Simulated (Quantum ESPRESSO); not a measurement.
# Projected density of states of magnetic KMnAs

Where do the states of the two spins of KMnAs lie?

Method: PBEsol; plane waves with GBRV 1.5 PBEsol potentials, no spin-orbit coupling, in Quantum ESPRESSO 7.5.

**1. The starting structure**

The structure is tetragonal, space group P4/nmm (No. 129). Conventional cell: a = 4.372 Å, b = 4.372 Å, c = 7.975 Å, α = 90.00°, β = 90.00°, γ = 90.00°. Nearest to K lie 6 As at 3.40 to 4.13 Å and 4 Mn at 3.53 Å and 4 K at 3.94 Å. Nearest to Mn lie 4 As at 2.58 Å and 4 Mn at 3.09 Å and 4 K at 3.53 Å. Nearest to As lie 4 Mn at 2.58 Å and 6 K at 3.40 to 4.13 Å and 4 As at 4.12 Å. Farther neighbours are not listed.

Coordinates:

```cif
data_structure
_symmetry_space_group_name_H-M 'P 1'
_symmetry_Int_Tables_number 1
_cell_length_a 4.3719
_cell_length_b 4.3719
_cell_length_c 7.9746
_cell_angle_alpha 90.000
_cell_angle_beta 90.000
_cell_angle_gamma 90.000
_cell_volume 152.42
loop_
_atom_site_label
_atom_site_type_symbol
_atom_site_fract_x
_atom_site_fract_y
_atom_site_fract_z
_atom_site_occupancy
K1 K 0.50000 0.00000 0.65286 1
K2 K 0.00000 0.50000 0.34714 1
Mn3 Mn 0.50000 0.50000 0.00000 1
Mn4 Mn 0.00000 0.00000 0.00000 1
As5 As 0.50000 0.00000 0.17073 1
As6 As 0.00000 0.50000 0.82927 1
```

The cell comes from Materials Project 2023-11-01, a database of computed structures, and need not be the stable phase.

**2. Ground-state run**

This state came out lowest in a comparison of starts that is told elsewhere.

Contents of pw.in:

```
&CONTROL
  calculation = 'scf'
  prefix = 'pwscf'
  outdir = './tmp'
  pseudo_dir = './pseudo'
  disk_io = 'low'
/
&SYSTEM
  ibrav = 0
  celldm(1) = 8
  nat = 6
  ntyp = 4
  ecutwfc = 40
  ecutrho = 280
  nbnd = 43
  occupations = 'smearing'
  smearing = 'fd'
  degauss = 0.00734986
  nspin = 2
  starting_magnetization(1) = 0
  starting_magnetization(2) = 0.2333
  starting_magnetization(3) = -0.2333
  starting_magnetization(4) = 0
/
&ELECTRONS
  conv_thr = 1.2d-08
  electron_maxstep = 150
  mixing_beta = 0.3
/
ATOMIC_SPECIES
K      39.0983 k_pbesol_v1.4.uspp.F.UPF
Mn1    54.9380 mn_pbesol_v1.5.uspp.F.UPF
Mn2    54.9380 mn_pbesol_v1.5.uspp.F.UPF
As     74.9216 as_pbesol_v1.uspp.F.UPF
CELL_PARAMETERS alat
   1.0327039104112    0.0000000000000    0.0000000000000
   0.0000000000000    1.0327039104112    0.0000000000000
   0.0000000000000    0.0000000000000    1.8837335668688
ATOMIC_POSITIONS crystal
K       0.5000000000    0.0000000000    0.6528580000
K       0.0000000000    0.5000000000    0.3471420000
Mn1     0.5000000000    0.5000000000    0.0000000000
Mn2     0.0000000000    0.0000000000    0.0000000000
As      0.5000000000    0.0000000000    0.1707350000
As      0.0000000000    0.5000000000    0.8292650000
K_POINTS automatic
6 6 6 0 0 0
```

Started as:

```bash
$ OMP_NUM_THREADS=1 mpirun -n 4 pw.x -nk 4 -in pw.in > pw.out
```

The log of the run:

```text
Program PWSCF v.7.5 starts

     Message from routine setup:
     using ibrav=0 with symmetry is DISCOURAGED, use correct ibrav instead

     K-points division:     npool     =       4
     Subspace diagonalization in iterative solution of the eigenvalue problem:

     bravais-lattice index     =            0
     lattice parameter (alat)  =       8.0000  a.u.
     unit-cell volume          =    1028.5871 (a.u.)^3
     number of atoms/cell      =            6
     number of atomic types    =            4
     number of electrons       =        58.00
     number of Kohn-Sham states=           43
     kinetic-energy cutoff     =      40.0000  Ry
     charge density cutoff     =     280.0000  Ry
     scf convergence threshold =      1.2E-08
     mixing beta               =       0.3000
     number of iterations used =            8  plain     mixing
     Exchange-correlation= SLA  PW   PSX  PSC
                           (   1   4  10   8   0   0   0)

     celldm(1)=   8.000000  celldm(2)=   0.000000  celldm(3)=   0.000000
     celldm(4)=   0.000000  celldm(5)=   0.000000  celldm(6)=   0.000000

     crystal axes: (cart. coord. in units of alat)
               a(1) = (   1.032704   0.000000   0.000000 )
               a(2) = (   0.000000   1.032704   0.000000 )
               a(3) = (   0.000000   0.000000   1.883734 )

     reciprocal axes: (cart. coord. in units 2 pi/alat)
               b(1) = (  0.968332  0.000000  0.000000 )
               b(2) = (  0.000000  0.968332  0.000000 )
               b(3) = (  0.000000  0.000000  0.530861 )

     PseudoPot. # 1 for K  read from file:
     k_pbesol_v1.4.uspp.F.UPF
     Pseudo is Ultrasoft + core correction, Zval =  9.0

     PseudoPot. # 2 for Mn read from file:
     mn_pbesol_v1.5.uspp.F.UPF
     Pseudo is Ultrasoft + core correction, Zval = 15.0

     PseudoPot. # 3 for Mn read from file:
     mn_pbesol_v1.5.uspp.F.UPF
     Pseudo is Ultrasoft + core correction, Zval = 15.0

     PseudoPot. # 4 for As read from file:
     as_pbesol_v1.uspp.F.UPF
     Pseudo is Ultrasoft + core correction, Zval =  5.0

     atomic species   valence    mass     pseudopotential
     K                 9.00    39.09830     K ( 1.00)
     Mn1              15.00    54.93800     Mn( 1.00)
     Mn2              15.00    54.93800     Mn( 1.00)
     As                5.00    74.92160     As( 1.00)

     Starting magnetic structure
     atomic species   magnetization
     K               0.000
     Mn1             0.233
     Mn2            -0.233
     As              0.000

      8 Sym. Ops. (no inversion) found

   Cartesian axes

     site n.     atom                  positions (alat units)
         1        K      tau(   1) = (   0.5163520   0.0000000   1.2298105  )
         2        K      tau(   2) = (   0.0000000   0.5163520   0.6539230  )
         3        Mn1    tau(   3) = (   0.5163520   0.5163520   0.0000000  )
         4        Mn2    tau(   4) = (   0.0000000   0.0000000   0.0000000  )
         5        As     tau(   5) = (   0.5163520   0.0000000   0.3216193  )
         6        As     tau(   6) = (   0.0000000   0.5163520   1.5621143  )

     number of k points=    40  Fermi-Dirac smearing, width (Ry)=  0.0073
                       cart. coord. in units 2pi/alat
        k(    1) = (   0.0000000   0.0000000   0.0000000), wk =   0.0046296
        k(    2) = (   0.0000000   0.0000000   0.0884768), wk =   0.0092593
        k(    3) = (   0.0000000   0.0000000   0.1769535), wk =   0.0092593
        k(    4) = (   0.0000000   0.0000000  -0.2654303), wk =   0.0046296
        k(    5) = (   0.0000000   0.1613886   0.0000000), wk =   0.0185185
        [... 35 further k-points ...]

     Dense  grid:    81277 G-vectors     FFT dimensions: (  45,  45,  81)

     Smooth grid:    35145 G-vectors     FFT dimensions: (  36,  36,  64)

     Check: negative core charge=   -0.000018
     Generating pointlists ...
     new r_m :   0.3309 (alat units)  2.6475 (a.u.) for type    1
     new r_m :   0.2509 (alat units)  2.0075 (a.u.) for type    2
     new r_m :   0.2509 (alat units)  2.0075 (a.u.) for type    3
     new r_m :   0.2509 (alat units)  2.0075 (a.u.) for type    4

     Initial potential from superposition of free atoms

     starting charge      55.9920, renormalised to      58.0000
     Starting wfcs are   50 randomized atomic wfcs

     Self-consistent Calculation

     iteration #  1     ecut=    40.00 Ry     beta= 0.30
     Davidson diagonalization with overlap
     ethr =  1.00E-02,  avg # of iterations =  6.0

     total energy              =    -612.29520796 Ry
     estimated scf accuracy    <      10.51895627 Ry

     total magnetization       =     0.01 Bohr mag/cell
     absolute magnetization    =     5.18 Bohr mag/cell

     iteration #  2     ecut=    40.00 Ry     beta= 0.30
     Davidson diagonalization with overlap
     ethr =  1.00E-02,  avg # of iterations =  4.0

     total energy              =    -613.31504574 Ry
     estimated scf accuracy    <      34.04967223 Ry

     total magnetization       =    -0.00 Bohr mag/cell
     absolute magnetization    =     0.67 Bohr mag/cell

     [... further iterations left out ...]

     iteration # 14     ecut=    40.00 Ry     beta= 0.30
     Davidson diagonalization with overlap
     ethr =  3.24E-10,  avg # of iterations =  4.5

     negative rho (up, down):  2.196E-04 0.000E+00

     total energy              =    -616.10149952 Ry
     estimated scf accuracy    <       0.00000006 Ry

     total magnetization       =    -0.00 Bohr mag/cell
     absolute magnetization    =     8.29 Bohr mag/cell

     iteration # 15     ecut=    40.00 Ry     beta= 0.30
     Davidson diagonalization with overlap
     ethr =  1.06E-10,  avg # of iterations =  3.4

     negative rho (up, down):  2.195E-04 0.000E+00

     Magnetic moment per site  (integrated on atomic sphere of radius R)
     atom   1 (R=0.331)  charge=  8.0615  magn= -0.0000
     atom   2 (R=0.331)  charge=  8.0615  magn= -0.0000
     atom   3 (R=0.251)  charge= 13.2658  magn=  3.6879
     atom   4 (R=0.251)  charge= 13.2652  magn= -3.6878
     atom   5 (R=0.251)  charge=  3.0175  magn=  0.0000
     atom   6 (R=0.251)  charge=  3.0175  magn=  0.0000

     End of self-consistent calculation

     [... lines left out ...]
     the Fermi energy is     7.1907 ev

!    total energy              =    -616.10149955 Ry
     estimated scf accuracy    <          4.7E-09 Ry
     smearing contrib. (-TS)   =      -0.00059803 Ry
     internal energy E=F+TS    =    -616.10090152 Ry

     The total energy is F=E-TS. E is the sum of the following terms:
     one-electron contribution =    -469.28837253 Ry
     hartree contribution      =     249.50425689 Ry
     xc contribution           =    -133.26452820 Ry
     ewald contribution        =    -263.05225768 Ry

     total magnetization       =    -0.00 Bohr mag/cell
     absolute magnetization    =     8.29 Bohr mag/cell

     convergence has been achieved in  15 iterations

=------------------------------------------------------------------------------=
   JOB DONE.
=------------------------------------------------------------------------------=
```

Elapsed: 1.9 min, on 4 MPI ranks of Arm Neoverse V2, shared host; peak memory 0.88 GiB; 7.4 min of CPU time.

Spin moment in the atom's sphere by atom:

| atom | spin moment in the atom's sphere (μB) |
| --- | --- |
| K1 | 0.00 |
| K2 | 0.00 |
| Mn3 | 3.69 |
| Mn4 | -3.69 |
| As5 | 0.00 |
| As6 | 0.00 |

Numbers from this step:

- smearing term TS: 0.008137 eV
- magnetization: 0 μB
- absolute magnetization: 8.292 μB
- final state: antiferromagnetic

**3. Projected density of states**

Contents of projwfc.in:

```
&PROJWFC
  prefix = 'pwscf'
  outdir = './tmp'
  filpdos = 'pdos'
  ngauss = 0
  degauss = 0.01
  DeltaE = 0.05
  Emin = -1.81
  Emax = 12.19
/
```

Started as:

```bash
$ OMP_NUM_THREADS=1 mpirun -n 4 projwfc.x -nk 4 -in projwfc.in > projwfc.out
```

The log of the run:

```text
[banner, memory and clock lines left out]
Program PROJWFC v.7.5 starts

     [... lines left out ...]
     IMPORTANT: XC functional enforced from input :
     Exchange-correlation= PBESOL
                           (   1   4  10   8   0   0   0)
     Any further DFT definition will be discarded
     Please, verify this is what you really want

     G-vector sticks info

     Check: negative core charge=   -0.000018

     negative rho (up, down):  2.195E-04 0.000E+00

     Gaussian broadening (read from input): ngauss,degauss=   0    0.010000

     Calling projwave ....

  Problem Sizes
  natomwfc =           50
  nbnd     =           43
  nkstot   =           80
  npwx     =         4438
  nkb      =          108

     Atomic states used for projection
     (read from pseudopotential files):

     state #   1: atom   1 (K  ), wfc  1 (l=0 m= 1)
     state #   2: atom   1 (K  ), wfc  2 (l=1 m= 1)
     state #   3: atom   1 (K  ), wfc  2 (l=1 m= 2)
     state #   4: atom   1 (K  ), wfc  2 (l=1 m= 3)
     state #   5: atom   1 (K  ), wfc  3 (l=0 m= 1)
     state #   6: atom   1 (K  ), wfc  4 (l=1 m= 1)
     state #   7: atom   1 (K  ), wfc  4 (l=1 m= 2)
     state #   8: atom   1 (K  ), wfc  4 (l=1 m= 3)
     state #   9: atom   2 (K  ), wfc  1 (l=0 m= 1)
     state #  10: atom   2 (K  ), wfc  2 (l=1 m= 1)
     state #  11: atom   2 (K  ), wfc  2 (l=1 m= 2)
     state #  12: atom   2 (K  ), wfc  2 (l=1 m= 3)
     state #  13: atom   2 (K  ), wfc  3 (l=0 m= 1)
     state #  14: atom   2 (K  ), wfc  4 (l=1 m= 1)
     state #  15: atom   2 (K  ), wfc  4 (l=1 m= 2)
     state #  16: atom   2 (K  ), wfc  4 (l=1 m= 3)
     state #  17: atom   3 (Mn1), wfc  1 (l=0 m= 1)
     state #  18: atom   3 (Mn1), wfc  2 (l=1 m= 1)
     state #  19: atom   3 (Mn1), wfc  2 (l=1 m= 2)
     state #  20: atom   3 (Mn1), wfc  2 (l=1 m= 3)
     state #  21: atom   3 (Mn1), wfc  3 (l=0 m= 1)
     state #  22: atom   3 (Mn1), wfc  4 (l=2 m= 1)
     state #  23: atom   3 (Mn1), wfc  4 (l=2 m= 2)
     state #  24: atom   3 (Mn1), wfc  4 (l=2 m= 3)
     state #  25: atom   3 (Mn1), wfc  4 (l=2 m= 4)
     state #  26: atom   3 (Mn1), wfc  4 (l=2 m= 5)
     state #  27: atom   3 (Mn1), wfc  5 (l=1 m= 1)
     state #  28: atom   3 (Mn1), wfc  5 (l=1 m= 2)
     state #  29: atom   3 (Mn1), wfc  5 (l=1 m= 3)
     state #  30: atom   4 (Mn2), wfc  1 (l=0 m= 1)
     state #  31: atom   4 (Mn2), wfc  2 (l=1 m= 1)
     state #  32: atom   4 (Mn2), wfc  2 (l=1 m= 2)
     state #  33: atom   4 (Mn2), wfc  2 (l=1 m= 3)
     state #  34: atom   4 (Mn2), wfc  3 (l=0 m= 1)
     state #  35: atom   4 (Mn2), wfc  4 (l=2 m= 1)
     state #  36: atom   4 (Mn2), wfc  4 (l=2 m= 2)
     state #  37: atom   4 (Mn2), wfc  4 (l=2 m= 3)
     state #  38: atom   4 (Mn2), wfc  4 (l=2 m= 4)
     state #  39: atom   4 (Mn2), wfc  4 (l=2 m= 5)
     state #  40: atom   4 (Mn2), wfc  5 (l=1 m= 1)
     state #  41: atom   4 (Mn2), wfc  5 (l=1 m= 2)
     state #  42: atom   4 (Mn2), wfc  5 (l=1 m= 3)
     state #  43: atom   5 (As ), wfc  1 (l=0 m= 1)
     state #  44: atom   5 (As ), wfc  2 (l=1 m= 1)
     state #  45: atom   5 (As ), wfc  2 (l=1 m= 2)
     state #  46: atom   5 (As ), wfc  2 (l=1 m= 3)
     state #  47: atom   6 (As ), wfc  1 (l=0 m= 1)
     state #  48: atom   6 (As ), wfc  2 (l=1 m= 1)
     state #  49: atom   6 (As ), wfc  2 (l=1 m= 2)
     state #  50: atom   6 (As ), wfc  2 (l=1 m= 3)

 [... projections of the bands left out ...]

Lowdin Charges:

     Atom #   1: total charge =   8.7189, s =  2.1191, p =  6.5997, d =  0.0000,
                 spin up      =   4.3594, s =  1.0596,
                 spin up      =   4.3594, p =  3.2999, pz=  1.1054, px=  1.0994, py=  1.0951,
                 spin up      =   4.3594, d =  0.0000, dz2=  0.0000, dxz=  0.0000, dyz=  0.0000, dx2-y2=  0.0000, dxy=  0.0000,
                 spin down    =   4.3594, s =  1.0596,
                 spin down    =   4.3594, p =  3.2999, pz=  1.1054, px=  1.0951, py=  1.0994,
                 spin down    =   4.3594, d =  0.0000, dz2=  0.0000, dxz=  0.0000, dyz=  0.0000, dx2-y2=  0.0000, dxy=  0.0000,
                 polarization =  -0.0000, s = -0.0000, p = -0.0000, d =  0.0000,
     Atom #   2: total charge =   8.7189, s =  2.1191, p =  6.5997, d =  0.0000,
                 spin up      =   4.3594, s =  1.0596,
                 spin up      =   4.3594, p =  3.2999, pz=  1.1054, px=  1.0951, py=  1.0994,
                 spin up      =   4.3594, d =  0.0000, dz2=  0.0000, dxz=  0.0000, dyz=  0.0000, dx2-y2=  0.0000, dxy=  0.0000,
                 spin down    =   4.3594, s =  1.0596,
                 spin down    =   4.3594, p =  3.2999, pz=  1.1054, px=  1.0994, py=  1.0951,
                 spin down    =   4.3594, d =  0.0000, dz2=  0.0000, dxz=  0.0000, dyz=  0.0000, dx2-y2=  0.0000, dxy=  0.0000,
                 polarization =  -0.0000, s = -0.0000, p = -0.0000, d =  0.0000,
     Atom #   3: total charge =  15.2528, s =  2.4182, p =  7.2780, d =  5.5565,
                 spin up      =   9.7154, s =  1.2492,
                 spin up      =   9.7154, p =  3.7281, pz=  1.2459, px=  1.2411, py=  1.2411,
                 spin up      =   9.7154, d =  4.7381, dz2=  0.9666, dxz=  0.9469, dyz=  0.9469, dx2-y2=  0.9511, dxy=  0.9266,
                 spin down    =   5.5374, s =  1.1690,
                 spin down    =   5.5374, p =  3.5499, pz=  1.1766, px=  1.1867, py=  1.1867,
                 spin down    =   5.5374, d =  0.8184, dz2=  0.0881, dxz=  0.1871, dyz=  0.1871, dx2-y2=  0.1914, dxy=  0.1647,
                 polarization =   4.1780, s =  0.0802, p =  0.1782, d =  3.9197,
     Atom #   4: total charge =  15.2528, s =  2.4182, p =  7.2781, d =  5.5565,
                 spin up      =   5.5374, s =  1.1690,
                 spin up      =   5.5374, p =  3.5499, pz=  1.1766, px=  1.1867, py=  1.1867,
                 spin up      =   5.5374, d =  0.8184, dz2=  0.0881, dxz=  0.1871, dyz=  0.1871, dx2-y2=  0.1914, dxy=  0.1647,
                 spin down    =   9.7154, s =  1.2492,
                 spin down    =   9.7154, p =  3.7281, pz=  1.2459, px=  1.2411, py=  1.2411,
                 spin down    =   9.7154, d =  4.7381, dz2=  0.9666, dxz=  0.9469, dyz=  0.9469, dx2-y2=  0.9511, dxy=  0.9266,
                 polarization =  -4.1780, s = -0.0802, p = -0.1782, d = -3.9197,
     Atom #   5: total charge =   4.9534, s =  1.3512, p =  3.6022, d =  0.0000,
                 spin up      =   2.4767, s =  0.6756,
                 spin up      =   2.4767, p =  1.8011, pz=  0.6213, px=  0.6221, py=  0.5577,
                 spin up      =   2.4767, d =  0.0000, dz2=  0.0000, dxz=  0.0000, dyz=  0.0000, dx2-y2=  0.0000, dxy=  0.0000,
                 spin down    =   2.4767, s =  0.6756,
                 spin down    =   2.4767, p =  1.8011, pz=  0.6213, px=  0.5577, py=  0.6221,
                 spin down    =   2.4767, d =  0.0000, dz2=  0.0000, dxz=  0.0000, dyz=  0.0000, dx2-y2=  0.0000, dxy=  0.0000,
                 polarization =   0.0000, s =  0.0000, p =  0.0000, d =  0.0000,
     Atom #   6: total charge =   4.9534, s =  1.3512, p =  3.6022, d =  0.0000,
                 spin up      =   2.4767, s =  0.6756,
                 spin up      =   2.4767, p =  1.8011, pz=  0.6213, px=  0.5577, py=  0.6221,
                 spin up      =   2.4767, d =  0.0000, dz2=  0.0000, dxz=  0.0000, dyz=  0.0000, dx2-y2=  0.0000, dxy=  0.0000,
                 spin down    =   2.4767, s =  0.6756,
                 spin down    =   2.4767, p =  1.8011, pz=  0.6213, px=  0.6221, py=  0.5577,
                 spin down    =   2.4767, d =  0.0000, dz2=  0.0000, dxz=  0.0000, dyz=  0.0000, dx2-y2=  0.0000, dxy=  0.0000,
                 polarization =   0.0000, s =  0.0000, p =  0.0000, d =  0.0000,
     Spilling Parameter:   0.0026
```

Elapsed: 2.8 s, on 4 MPI ranks; peak memory 0.33 GiB; 11 s of CPU time.

The density of states has structure finer than the step of the table below, so its rows give means over 0.5 eV, whole bins alone (the curve runs from -9.00 to 5.05 eV). Peaks (eV: height): up -3.45: 5.5, -2.55: 3.83, 0.70: 3.88, 1.45: 4.24; down -3.45: 5.5, -2.55: 3.83, 0.70: 3.88, 1.45: 4.24; K1 p up 1.05: 0.15, 1.45: 0.171, 2.35: 0.367, 2.75: 0.349; K1 p down 1.05: 0.15, 1.45: 0.171, 2.35: 0.367, 2.75: 0.349; Mn3 d up -3.45: 3.39, -2.55: 2.45, -1.65: 1.26, -1.15: 0.92.

Gaussian broadening of 0.136 eV on the SCF mesh. Table of density of states by energy, zero at the Fermi level; means over each step; 7 of 10 lines; values in states/eV/cell:

| energy (eV) | up | down | K1 p up | K1 p down | Mn3 d up | Mn3 d down | Mn4 d up |
| --- | --- | --- | --- | --- | --- | --- | --- |
| -5.5 | 0 | 0 | 0 | 0 | 0 | 0 | 0 |
| -5.0 | 0.0607 | 0.0607 | 0.00189 | 0.00189 | 0.00621 | 0.00295 | 0.00295 |
| -4.5 | 1.77 | 1.77 | 0.0372 | 0.0372 | 0.288 | 0.0583 | 0.0583 |
| -4.0 | 1.90 | 1.90 | 0.0343 | 0.0343 | 0.420 | 0.0480 | 0.0480 |
| -3.5 | 3.91 | 3.91 | 0.0367 | 0.0367 | 2.31 | 0.0688 | 0.0688 |
| -3.0 | 3.04 | 3.04 | 0.0377 | 0.0377 | 1.65 | 0.0838 | 0.0838 |
| -2.5 | 3.17 | 3.17 | 0.0398 | 0.0398 | 1.86 | 0.117 | 0.117 |
| -2.0 | 2.73 | 2.73 | 0.0305 | 0.0305 | 1.08 | 0.298 | 0.298 |
| -1.5 | 2.01 | 2.01 | 0.0263 | 0.0263 | 0.787 | 0.316 | 0.316 |
| -1.0 | 2.09 | 2.09 | 0.0424 | 0.0424 | 0.652 | 0.338 | 0.338 |
| -0.5 | 1.30 | 1.30 | 0.0362 | 0.0362 | 0.339 | 0.247 | 0.247 |
| 0.0 | 0.0269 | 0.0269 | 3.7e-4 | 3.7e-4 | 0.00493 | 0.00880 | 0.00881 |
| 0.5 | 1.91 | 1.91 | 0.0465 | 0.0466 | 0.0404 | 1.41 | 1.41 |
| 1.0 | 3.69 | 3.69 | 0.118 | 0.118 | 0.0967 | 2.46 | 2.46 |
| 1.5 | 3.55 | 3.55 | 0.123 | 0.123 | 0.115 | 2.24 | 2.24 |
| 2.0 | 1.90 | 1.90 | 0.155 | 0.155 | 0.0304 | 0.638 | 0.638 |
| 2.5 | 2.18 | 2.18 | 0.301 | 0.301 | 0.0311 | 0.429 | 0.429 |
| 3.0 | 1.21 | 1.21 | 0.143 | 0.143 | 0.0209 | 0.113 | 0.113 |
| 3.5 | 1.72 | 1.72 | 0.0862 | 0.0862 | 0.0168 | 0.138 | 0.138 |
| 4.0 | 2.03 | 2.03 | 0.0825 | 0.0825 | 0.0234 | 0.161 | 0.161 |
| 4.5 | 2.25 | 2.25 | 0.0674 | 0.0674 | 0.0197 | 0.142 | 0.142 |

**4. What came out**

```
state                      : antiferromagnetic
largest moment in a sphere : 3.69 μB
```

In words: Distinct peaks of the density of states (up) stand at -3.45, -2.55, -1.65, 0.70 and 1.45 eV; the one at -3.45 eV is strongest. These are Kohn–Sham states without spin–orbit coupling, on the mesh of the self-consistent run. The moments are opposed on like sites, so the totals of the two spins are equal and the projections on single atoms show the splitting. Energies are free energies at an electronic temperature of 1160 K, which lowers moments and differences where the moments are itinerant.

[Logs and program files are shortened in this print: banners, set-up blocks, solver, clock and traceback lines can be left out without a mark of their own.]

[Logs are printed without paths, hosts, clocks, repeated set-up lines and the standing remarks that a program may print on its own settings, such as how far it seeks lower states.]

[Hosts, paths, dates, database ids (printed as entryN), source tags and the programs' standing remarks are cut or masked in the printed files.]

[Where a cell is said to come from a database of computed structures, the database is the Materials Project.]
